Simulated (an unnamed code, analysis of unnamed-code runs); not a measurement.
# A hop of O in RbIO3 (R3m), charge 0

Wanted: path and barrier of a jump of O in RbIO3 (R3m) at charge 0. The case: V_O hop (2.8 Å), in a cell of 60 host atoms with 1 O taken out.

Main program and level: unnamed code; plane-wave PAW DFT, PBEsol; nudged elastic band between two relaxed defect structures.

### Step 1. The starting structure

The cell holds 59 atoms: 12 Rb, 12 I and 35 O. Its edges and angles: a = 10.058 Å, b = 10.058 Å, c = 12.619 Å, α = 71.7°, β = 71.7°, γ = 65.8°. It derives from RbIO3 (space group R3m). Nearest the centre at fractional (0.410, 0.148, 0.555): I40 at 1.18 Å, O57 at 1.38 Å, O51 at 2.41 Å, Rb1 at 2.86 Å, O23 at 2.89 Å, Rb33 at 3.06 Å, O45 at 3.63 Å, O15 at 3.63 Å.

The cell's shortest repeat is 10.1 Å.

### Step 2. Relaxation of the start point, charge 0

The ends come first: from an unrelaxed start the top is counted from too high an energy, and the barrier comes out too low. Small random displacements break the symmetry of the ideal sites, so that the defect can distort if it gains by it.

q0.start/input.yaml

```yaml
crystal:
  lattice:
    - [-3.15487098, 5.46439688, 7.83266062]
    - [6.30974197, 5.0e-08, 7.83266065]
    - [6.30974197, 10.92879367, -7.0e-08]
  atoms:
    - { symbol: Rb, position: [0.25717689, 0.25717689, 0.37141155] }
    - { symbol: Rb, position: [0.25717689, 0.59051023, 0.03807822] }
    - { symbol: Rb, position: [0.25717689, 0.92384356, 0.20474489] }
    - { symbol: Rb, position: [0.75717689, 0.09051023, 0.28807822] }
    - { symbol: Rb, position: [0.75717689, 0.42384356, 0.45474489] }
    - { symbol: Rb, position: [0.75717689, 0.75717689, 0.12141155] }
    - { symbol: I, position: [0.00137514, 0.00137514, 0.49931243] }
    - { symbol: I, position: [0.00137514, 0.33470847, 0.1659791] }
    - { symbol: I, position: [0.00137514, 0.6680418, 0.33264576] }
    - { symbol: I, position: [0.50137514, 0.1680418, 0.08264576] }
    - { symbol: I, position: [0.50137514, 0.50137514, 0.24931243] }
    - { symbol: I, position: [0.50137514, 0.83470847, 0.4159791] }
    - { symbol: O, position: [0.29807867, 0.26011997, 0.11045034] }
    - { symbol: O, position: [0.29807867, 0.59345331, 0.27711701] }
    - { symbol: O, position: [0.29807867, 0.92678664, 0.44378367] }
    - { symbol: O, position: [0.79807867, 0.09345331, 0.02711701] }
    - { symbol: O, position: [0.79807867, 0.42678664, 0.19378367] }
    - { symbol: O, position: [0.79807867, 0.76011997, 0.36045034] }
    - { symbol: O, position: [0.01960965, 0.20525566, 0.30454916] }
    - { symbol: O, position: [0.01960965, 0.538589, 0.47121583] }
    - { symbol: O, position: [0.01960965, 0.87192233, 0.13788249] }
    - { symbol: O, position: [0.51960965, 0.038589, 0.22121583] }
    - { symbol: O, position: [0.51960965, 0.37192233, 0.38788249] }
    - { symbol: O, position: [0.51960965, 0.70525566, 0.05454916] }
    - { symbol: O, position: [0.01960965, 0.20525566, 0.08301818] }
    - { symbol: O, position: [0.01960965, 0.538589, 0.24968485] }
    - { symbol: O, position: [0.01960965, 0.87192233, 0.41635152] }
    - { symbol: O, position: [0.51960965, 0.038589, -0.00031515] }
    - { symbol: O, position: [0.51960965, 0.37192233, 0.16635152] }
    - { symbol: O, position: [0.51960965, 0.70525566, 0.33301818] }
    - { symbol: Rb, position: [0.25717689, 0.25717689, 0.87141155] }
    - { symbol: Rb, position: [0.25717689, 0.59051023, 0.53807822] }
    - { symbol: Rb, position: [0.25717689, 0.92384356, 0.70474489] }
    - { symbol: Rb, position: [0.75717689, 0.09051023, 0.78807822] }
    - { symbol: Rb, position: [0.75717689, 0.42384356, 0.95474489] }
    - { symbol: Rb, position: [0.75717689, 0.75717689, 0.62141155] }
    - { symbol: I, position: [0.00137514, 0.00137514, 0.99931243] }
    - { symbol: I, position: [0.00137514, 0.33470847, 0.6659791] }
    - { symbol: I, position: [0.00137514, 0.6680418, 0.83264576] }
    - { symbol: I, position: [0.50137514, 0.1680418, 0.58264576] }
    - { symbol: I, position: [0.50137514, 0.50137514, 0.74931243] }
    - { symbol: I, position: [0.50137514, 0.83470847, 0.9159791] }
    - { symbol: O, position: [0.29807867, 0.59345331, 0.77711701] }
    - { symbol: O, position: [0.29807867, 0.92678664, 0.94378367] }
    - { symbol: O, position: [0.79807867, 0.09345331, 0.52711701] }
    - { symbol: O, position: [0.79807867, 0.42678664, 0.69378367] }
    - { symbol: O, position: [0.79807867, 0.76011997, 0.86045034] }
    - { symbol: O, position: [0.01960965, 0.20525566, 0.80454916] }
    - { symbol: O, position: [0.01960965, 0.538589, 0.97121583] }
    - { symbol: O, position: [0.01960965, 0.87192233, 0.63788249] }
    - { symbol: O, position: [0.51960965, 0.038589, 0.72121583] }
    - { symbol: O, position: [0.51960965, 0.37192233, 0.88788249] }
    - { symbol: O, position: [0.51960965, 0.70525566, 0.55454916] }
    - { symbol: O, position: [0.01960965, 0.20525566, 0.58301818] }
    - { symbol: O, position: [0.01960965, 0.538589, 0.74968485] }
    - { symbol: O, position: [0.01960965, 0.87192233, 0.91635152] }
    - { symbol: O, position: [0.51960965, 0.038589, 0.49968485] }
    - { symbol: O, position: [0.51960965, 0.37192233, 0.66635152] }
    - { symbol: O, position: [0.51960965, 0.70525566, 0.83301818] }
basis:
  ecutwfc: 420
  xc_grid: 2
hamiltonian:
  xc: pbesol
kpoints:
  mp_grid: { grid: [1, 1, 1], shift: [0.25, 0.25, 0.25] }
scf:
  occupations: { method: fixed }
  max_iter: 150
output:
  forces: true
relax:
  f_tol: 0.02
  max_steps: 70
  random_displacement: { amplitude: 0.03, seed: 6377 }
```

Run with:

```sh
$ dft run input.yaml --threads 32 --pin off --max-ram 131891MiB --backend cuda --events-out ev --progress --plain --runs-dir out
```

Numbers of over 12 decimals in the logs are rounded to 6 here.

The program printed:

```text
[... repeated set-up lines and file paths are left out, and long positions are rounded to six places ...]
The last accepted step is kept in <dir> (removed where the run ends without a failure and the disk answers)
Engine: dft, aarch64-unknown-linux-gnu
Pseudopotentials: kind: paw
Pseudopotential: Rb, paw, valence charge 9, recommended cutoff 420 eV (normal), Rb.paw
Pseudopotential: I, paw, valence charge 17, recommended cutoff 420 eV (normal), I.paw
Pseudopotential: O, paw, valence charge 6, recommended cutoff 420 eV (normal), O.paw
Functional definition: PBEsol
  exchange = pbesol_x
  correlation = pbesol_c
[...]
Crystal: 59 atoms, lattice volume = 1080.247 Å³
Basis set: ecut = 420 eV, 21113 PW (Γ), exchange–correlation on 144×144×180 points (8 copies of the dense FFT grid, shifted against one another)
Bands: 320, of which v1, the nominal top of the filled ones, is band 261 counted from 1 (260 counted from 0)
Symmetry: 1 space group operations
k-points: 1
Non-local potential: Rb, projectors of the file, l = 0: 3, l = 1: 2, l = 2: 2
Non-local potential: I, projectors of the file, l = 0: 2, l = 1: 2, l = 2: 2, l = 3: 2
Non-local potential: O, projectors of the file, l = 0: 2, l = 1: 2, l = 2: 1
PAW form: soft (Blöchl's): semilocal exchange-correlation on the pseudo side does not see the compensation charge
PAW frozen core: Rb, regenerated for the run's functional, and the local potential with it (the file was generated under x = pbe(κ = 0.804, μ = 0.219515), c = pbe(β = 0.066725))
PAW frozen core: I, regenerated for the run's functional, and the local potential with it (the file was generated under x = pbe(κ = 0.804, μ = 0.219515), c = pbe(β = 0.066725))
PAW frozen core: O, regenerated for the run's functional, and the local potential with it (the file was generated under x = pbe(κ = 0.804, μ = 0.219515), c = pbe(β = 0.066725))
PAW one-centre angular grid: Rb, 110 points (default); XC on 64 Gauss nodes
PAW one-centre angular grid: I, 590 points (default); XC on 64 Gauss nodes
PAW one-centre angular grid: O, 110 points (default); XC on 64 Gauss nodes
Initial density: superposition of atomic densities (neutral atoms: chi_scale 0, normalization atom), corrected by the library's trained network
Initial wavefunctions: pseudopotential atomic-orbital guess
[...]
Functional: x = pbesol(κ = 0.804, μ = 0.123457), c = pbesol(β = 0.046)
SCF iter   1: F=—  HF=-147389.466618 eV  |F-HF|=—  |Δ(HF+E_count)|=         —  Δρ=1.30e-2  dr2=1.56e0  ethr=1.77e-3  ⟨swp⟩=5.0  Hψ=1211  notcnv=0  defer=55
preconditioner: auto → Resta (q_TF=auto, 2.417 Å⁻¹)  ε∞=3.7  [insulator: Δε(μ)=1.822 eV  Ē_g=13.268 eV  n_scr=254 (ndim 8)  ℏωp=22.0 eV  f_vac=0.052  ε∞_Penn≈3.7]
SCF iter   2: F=—  HF=-147389.087397 eV  |F-HF|=—  |Δ(HF+E_count)|=   3.79e-1  Δρ=3.52e-3  dr2=8.96e-2  ethr=2.99e-4  ⟨swp⟩=3.0  Hψ=530  notcnv=0  defer=57
[...]
SCF iter   8: F=-147389.072396 eV  HF=-147389.072397 eV  |F-HF|=6.61e-7  |Δ(HF+E_count)|=   2.29e-6  Δρ=1.68e-5  dr2=3.27e-6  ethr=1.92e-9  ⟨swp⟩=4.0  Hψ=1042  notcnv=0
SCF 1 converged in 8 iterations: F = -147389.072396 eV  dr2 = 3.27e-6
  greatest PAW one-centre occupation: 1.000 electrons in one spin orbital (limit 2), on the I atom at site 6 (counted from 0), in its partial waves of l = 2
relax step   1: F+E_penalty+E_count = -147389.07239590 eV  Δ(F+E_penalty+E_count) = +0.000e0 eV  max|allowed force component| = 1.821e0 eV/Å  Δτ_max = 0.0000 Å  (8 SCF iters, dr2 threshold 1.00e-5 eV, accepted)
[...]
iter 1 solved again at ethr=2.49e-4 eV; its pass at ethr=3.10e-3 eV (dr2=1.30e0 eV) is discarded
SCF iter   1: F=—  HF=-147389.882494 eV  |F-HF|=—  |Δ(HF+E_count)|=         —  Δρ=1.27e-2  dr2=1.30e0  ethr=2.49e-4  ⟨swp⟩=1.0  Hψ=1214  notcnv=0  defer=56
SCF iter   2: F=—  HF=-147389.621854 eV  |F-HF|=—  |Δ(HF+E_count)|=   2.61e-1  Δρ=7.04e-3  dr2=3.16e-1  ethr=2.49e-4  ⟨swp⟩=3.0  Hψ=474  notcnv=0  defer=57
[...]
SCF iter   8: F=-147389.546937 eV  HF=-147389.546932 eV  |F-HF|=4.34e-6  |Δ(HF+E_count)|=   9.72e-6  Δρ=2.49e-5  dr2=6.55e-6  ethr=1.92e-8  ⟨swp⟩=3.0  Hψ=979  notcnv=0
SCF 2 converged in 8 iterations: F = -147389.546937 eV  dr2 = 6.55e-6
[...]
SCF 3 converged in 8 iterations: F = -147389.669995 eV  dr2 = 1.01e-6
[...]
SCF 4 converged in 9 iterations: F = -147389.669020 eV  dr2 = 1.23e-6
[...]
SCF 5 converged in 11 iterations: F = -147389.709013 eV  dr2 = 1.88e-8
[...]
SCF 6 converged in 8 iterations: F = -147389.711479 eV  dr2 = 8.19e-8
[...]
SCF 7 converged in 8 iterations: F = -147389.713094 eV  dr2 = 4.55e-8
[...]
SCF 8 converged in 8 iterations: F = -147389.713544 eV  dr2 = 1.79e-8
[...]
SCF converged after 8 iterations
[...]
- { symbol: Rb, position: [0.256480, 0.925991, 0.202514] }
    - { symbol: Rb, position: [0.751631, 0.090733, 0.297857] }
    - { symbol: Rb, position: [0.751619, 0.416523, 0.456657] }
    - { symbol: Rb, position: [0.758301, 0.756005, 0.121103] }
    - { symbol: I, position: [0.010974, -0.002892, 0.497875] }
    - { symbol: I, position: [-0.000432, 0.334794, 0.166021] }
    - { symbol: I, position: [0.003152, 0.666551, 0.334248] }
    - { symbol: I, position: [0.503668, 0.167568, 0.081396] }
    - { symbol: I, position: [0.497601, 0.504823, 0.247716] }
    - { symbol: I, position: [0.504197, 0.833977, 0.416044] }
    - { symbol: O, position: [0.299542, 0.256737, 0.111003] }
    - { symbol: O, position: [0.295513, 0.603853, 0.269493] }
    - { symbol: O, position: [0.300663, 0.920654, 0.438228] }
    - { symbol: O, position: [0.795017, 0.100784, 0.022048] }
    - { symbol: O, position: [0.795940, 0.422471, 0.196714] }
    - { symbol: O, position: [0.799729, 0.754427, 0.370748] }
    - { symbol: O, position: [0.022491, 0.204345, 0.303893] }
    - { symbol: O, position: [0.034056, 0.534446, 0.470862] }
    - { symbol: O, position: [0.009896, 0.876075, 0.139261] }
    - { symbol: O, position: [0.524982, 0.038368, 0.220187] }
    - { symbol: O, position: [0.505369, 0.379561, 0.389531] }
    - { symbol: O, position: [0.528932, 0.703321, 0.051792] }
    - { symbol: O, position: [0.019339, 0.205197, 0.082716] }
    - { symbol: O, position: [0.016617, 0.537657, 0.252572] }
    - { symbol: O, position: [0.026394, 0.867232, 0.415948] }
    - { symbol: O, position: [0.520912, 0.037200, -0.000340] }
    - { symbol: O, position: [0.514832, 0.373483, 0.166931] }
    - { symbol: O, position: [0.529122, 0.700832, 0.333564] }
    - { symbol: Rb, position: [0.258386, 0.254178, 0.880084] }
    - { symbol: Rb, position: [0.261286, 0.603714, 0.532681] }
    - { symbol: Rb, position: [0.260020, 0.919767, 0.706246] }
    - { symbol: Rb, position: [0.749658, 0.090023, 0.781236] }
    - { symbol: Rb, position: [0.756206, 0.426091, 0.954030] }
    - { symbol: Rb, position: [0.752300, 0.767364, 0.619504] }
    - { symbol: I, position: [-0.002628, 0.002965, 0.998875] }
    - { symbol: I, position: [0.008589, 0.336220, 0.662864] }
    - { symbol: I, position: [0.002322, 0.667891, 0.829582] }
    - { symbol: I, position: [0.479528, 0.173261, 0.586088] }
    - { symbol: I, position: [0.498302, 0.502758, 0.749502] }
    - { symbol: I, position: [0.499122, 0.834926, 0.914674] }
    - { symbol: O, position: [0.296012, 0.597902, 0.781650] }
    - { symbol: O, position: [0.295178, 0.917466, 0.951927] }
    - { symbol: O, position: [0.808948, 0.086460, 0.529395] }
    - { symbol: O, position: [0.805329, 0.420341, 0.691321] }
    - { symbol: O, position: [0.799061, 0.757547, 0.851411] }
    - { symbol: O, position: [0.035705, 0.206126, 0.800402] }
    - { symbol: O, position: [0.015666, 0.540365, 0.970153] }
    - { symbol: O, position: [0.033407, 0.866935, 0.636757] }
    - { symbol: O, position: [0.498197, 0.040872, 0.730715] }
    - { symbol: O, position: [0.520500, 0.371508, 0.887308] }
    - { symbol: O, position: [0.518629, 0.705811, 0.556307] }
    - { symbol: O, position: [0.037669, 0.203095, 0.579406] }
    - { symbol: O, position: [0.029871, 0.534612, 0.746168] }
    - { symbol: O, position: [0.014159, 0.873070, 0.916966] }
    - { symbol: O, position: [0.501006, 0.038773, 0.500167] }
    - { symbol: O, position: [0.507418, 0.376095, 0.667793] }
    - { symbol: O, position: [0.517529, 0.703931, 0.832911] }
```

Run time: 4.6 s. Hardware: 1 × NVIDIA GB200 with 32 threads of Arm Neoverse V2, shared host; peak memory 1.4 GiB.

Step by step:

| step | energy less that of the first step (eV) | largest force component (eV/Å) |
| --- | --- | --- |
| 1 | 0.0000 | 1.8212 |
| 2 | -0.4745 | 0.4801 |
| 3 | -0.5976 | 0.2449 |
| 4 | -0.5966 | 0.2437 |
| 5 | -0.6366 | 0.0501 |
| 6 | -0.6391 | 0.0426 |
| 7 | -0.6407 | 0.0261 |
| 8 | -0.6411 | 0.0146 |

Relaxation step 4 was tried and not accepted.

The atoms that moved most (Å, from the sites as typed, ahead of the random displacement, the mean shift of all atoms taken out):

| atom | dx | dy | dz | length |
| --- | --- | --- | --- | --- |
| O51 | 0.144 | -0.011 | -0.148 | 0.207 |
| I40 | 0.126 | -0.079 | -0.128 | 0.196 |
| O57 | 0.065 | -0.094 | -0.142 | 0.182 |
| O54 | -0.091 | 0.062 | 0.127 | 0.168 |
| O48 | -0.069 | 0.045 | 0.135 | 0.158 |
| Rb32 | 0.039 | -0.034 | 0.138 | 0.147 |
| O20 | -0.072 | 0.078 | 0.083 | 0.134 |
| O23 | 0.106 | -0.057 | -0.050 | 0.130 |

Neighbours of O57 at the end:

| atom | distance (Å) |
| --- | --- |
| I40 | 1.894 |
| I12 | 2.582 |
| O51 | 2.907 |
| Rb4 | 3.058 |
| Rb1 | 3.086 |
| O15 | 3.101 |
| O53 | 3.139 |
| Rb36 | 3.204 |
| Rb33 | 3.247 |

Read from the output:

```yaml
free_energy: -147389.7135 eV
r_m_s_move_of_the_farther_half_of_the_atoms: 0.05849 Å
largest_move_from_the_ideal_geometry_of_this_structure_a_common_shift_of_the_far_atoms_taken_out: 0.2185 Å
```

The relaxation gained 0.641 eV and ended with a largest force component of 0.015 eV/Å.

### Step 3. Relaxation of the end point, charge 0

The end point is relaxed in the same cell and settings, so that the two energies compare. Atoms more than 3.2 Å from the middle of the hop start where the first relaxation left them, the nearer ones on or close to their ideal places, with small random displacements.

q0.end/input.yaml

```yaml
crystal:
  lattice:
    - [-3.15487098, 5.46439688, 7.83266062]
    - [6.30974197, 5.0e-08, 7.83266065]
    - [6.30974197, 10.92879367, -7.0e-08]
  atoms:
    - { symbol: Rb, position: [0.25717689, 0.25717689, 0.37141155] }
    - { symbol: Rb, position: [0.2527997, 0.59351326, 0.03850131] }
[... 9 atom lines left out ...]
    - { symbol: I, position: [0.50329159, 0.83450247, 0.41665948] }
[... 2 atom lines left out ...]
    - { symbol: O, position: [0.29975696, 0.92117893, 0.43884337] }
[... 7 atom lines left out ...]
    - { symbol: O, position: [0.51960965, 0.37192233, 0.38788249] }
[... 9 atom lines left out ...]
    - { symbol: Rb, position: [0.25717689, 0.92384356, 0.70474489] }
[... 4 atom lines left out ...]
    - { symbol: I, position: [0.00768335, 0.33674495, 0.66347892] }
[... 1 atom line left out ...]
    - { symbol: I, position: [0.50137514, 0.1680418, 0.58264576] }
[... 4 atom lines left out ...]
    - { symbol: O, position: [0.808042, 0.08698541, 0.5300102] }
[... 5 atom lines left out ...]
    - { symbol: O, position: [0.51960965, 0.038589, 0.72121583] }
[... 2 atom lines left out ...]
    - { symbol: O, position: [0.03676302, 0.2036197, 0.58002124] }
[... 2 atom lines left out ...]
    - { symbol: O, position: [0.300971, 0.257365, 0.610416] }
    - { symbol: O, position: [0.50651272, 0.37661997, 0.66840824] }
    - { symbol: O, position: [0.51662313, 0.70445631, 0.83352566] }
basis:
  ecutwfc: 420
  xc_grid: 2
hamiltonian:
  xc: pbesol
kpoints:
  mp_grid: { grid: [1, 1, 1], shift: [0.25, 0.25, 0.25] }
scf:
  occupations: { method: fixed }
  max_iter: 150
output:
  forces: true
relax:
  f_tol: 0.02
  max_steps: 70
  random_displacement: { amplitude: 0.01, seed: 6377 }
```

The program printed:

```text
[...]
Crystal: 59 atoms, lattice volume = 1080.247 Å³
Basis set: ecut = 420 eV, 21113 PW (Γ), exchange–correlation on 144×144×180 points (8 copies of the dense FFT grid, shifted against one another)
Bands: 320, of which v1, the nominal top of the filled ones, is band 261 counted from 1 (260 counted from 0)
Symmetry: 1 space group operations
k-points: 1
[...]
SCF iter   1: F=—  HF=-147389.525972 eV  |F-HF|=—  |Δ(HF+E_count)|=         —  Δρ=1.30e-2  dr2=1.59e0  ethr=1.77e-3  ⟨swp⟩=5.0  Hψ=1211  notcnv=0  defer=55
[...]
SCF iter   2: F=—  HF=-147389.140286 eV  |F-HF|=—  |Δ(HF+E_count)|=   3.86e-1  Δρ=3.59e-3  dr2=9.45e-2  ethr=3.05e-4  ⟨swp⟩=3.0  Hψ=530  notcnv=0  defer=57
[...]
SCF iter   8: F=-147389.124542 eV  HF=-147389.124542 eV  |F-HF|=3.30e-8  |Δ(HF+E_count)|=   1.52e-6  Δρ=1.53e-5  dr2=2.96e-6  ethr=1.92e-9  ⟨swp⟩=4.0  Hψ=1042  notcnv=0
SCF 1 converged in 8 iterations: F = -147389.124542 eV  dr2 = 2.96e-6
[...]
- { symbol: O, position: [0.797972, 0.095411, 0.027435] }
    - { symbol: O, position: [0.797287, 0.427332, 0.191099] }
    - { symbol: O, position: [0.796007, 0.772160, 0.364460] }
    - { symbol: O, position: [0.017698, 0.207076, 0.303323] }
    - { symbol: O, position: [0.017979, 0.541460, 0.471949] }
[...]
- { symbol: Rb, position: [0.263363, 0.256119, 0.865192] }
    - { symbol: Rb, position: [0.264908, 0.574456, 0.540319] }
    - { symbol: Rb, position: [0.252261, 0.924640, 0.709772] }
    - { symbol: Rb, position: [0.747970, 0.093657, 0.782879] }
    - { symbol: Rb, position: [0.760343, 0.425691, 0.951610] }
    - { symbol: Rb, position: [0.765781, 0.748088, 0.629501] }
    - { symbol: I, position: [0.001133, 0.002897, 0.998054] }
    - { symbol: I, position: [0.002168, 0.330345, 0.664769] }
    - { symbol: I, position: [0.004508, 0.666473, 0.833034] }
    - { symbol: I, position: [0.500065, 0.151186, 0.576518] }
    - { symbol: I, position: [0.500146, 0.506702, 0.753671] }
    - { symbol: I, position: [0.501491, 0.836409, 0.916486] }
[...]
- { symbol: O, position: [0.016599, 0.871248, 0.918351] }
    - { symbol: O, position: [0.290147, 0.247070, 0.603138] }
    - { symbol: O, position: [0.515446, 0.381857, 0.669117] }
    - { symbol: O, position: [0.521755, 0.697899, 0.841559] }
```

The job ended after 6.4 s (1 × NVIDIA GB200 with 32 threads; peak memory 1.5 GiB).

The steps of the relaxation:

| step | energy less that of the first step (eV) | largest force component (eV/Å) |
| --- | --- | --- |
| 1 | 0.0000 | 1.8141 |
| 2 | -0.4445 | 0.5809 |
| 3 | -0.5488 | 0.2552 |
| 4 | -0.5782 | 0.0959 |
| 5 | -0.5933 | 0.1090 |
| 6 | -0.6043 | 0.1088 |
| 7 | -0.6075 | 0.0518 |
| 8 | -0.6054 | 0.0826 |
| 9 | -0.6085 | 0.0371 |
| 10 | -0.6085 | 0.0227 |
| 11 | -0.6080 | 0.0276 |
| 12 | -0.6088 | 0.0051 |

Relaxation steps 8, 11 were tried and not accepted.

The atoms that moved most (Å, from the sites as typed, ahead of the random displacement):

| atom | dx | dy | dz | length |
| --- | --- | --- | --- | --- |
| O54 | 0.141 | -0.131 | -0.233 | 0.302 |
| O15 | 0.181 | 0.106 | 0.176 | 0.274 |
| Rb4 | -0.150 | -0.129 | 0.187 | 0.273 |
| Rb32 | -0.157 | 0.102 | -0.197 | 0.272 |
| O45 | -0.105 | -0.149 | -0.142 | 0.232 |
| O57 | -0.076 | -0.138 | -0.165 | 0.228 |
| Rb36 | -0.110 | 0.182 | -0.042 | 0.217 |
| I40 | -0.140 | -0.073 | -0.142 | 0.212 |

Neighbours of O57 at the end:

| atom | distance (Å) |
| --- | --- |
| I40 | 1.895 |
| I38 | 2.589 |
| O51 | 2.915 |
| Rb32 | 3.056 |
| Rb1 | 3.064 |
| O48 | 3.129 |
| O54 | 3.154 |
| Rb33 | 3.229 |
| Rb31 | 3.260 |
| O23 | 3.288 |

This step gave:

- free energy: -147389.7334 eV
- r.m.s. move of the farther half of the atoms: 0.06338 Å
- largest move from the ideal geometry of this structure, a common shift of the far atoms taken out: 0.2565 Å

The relaxation gained 0.609 eV and ended with a largest force component of 0.0051 eV/Å. The end lies 0.020 eV below the start.

[end of part 1 of 3]

[Logs are printed without paths, hosts, clocks, repeated set-up lines and the standing remarks that a program may print on its own settings, such as how far it seeks lower states.]

[Hosts, paths, dates, database ids (printed as entryN), source tags and the programs' standing remarks are cut or masked in the printed files.]
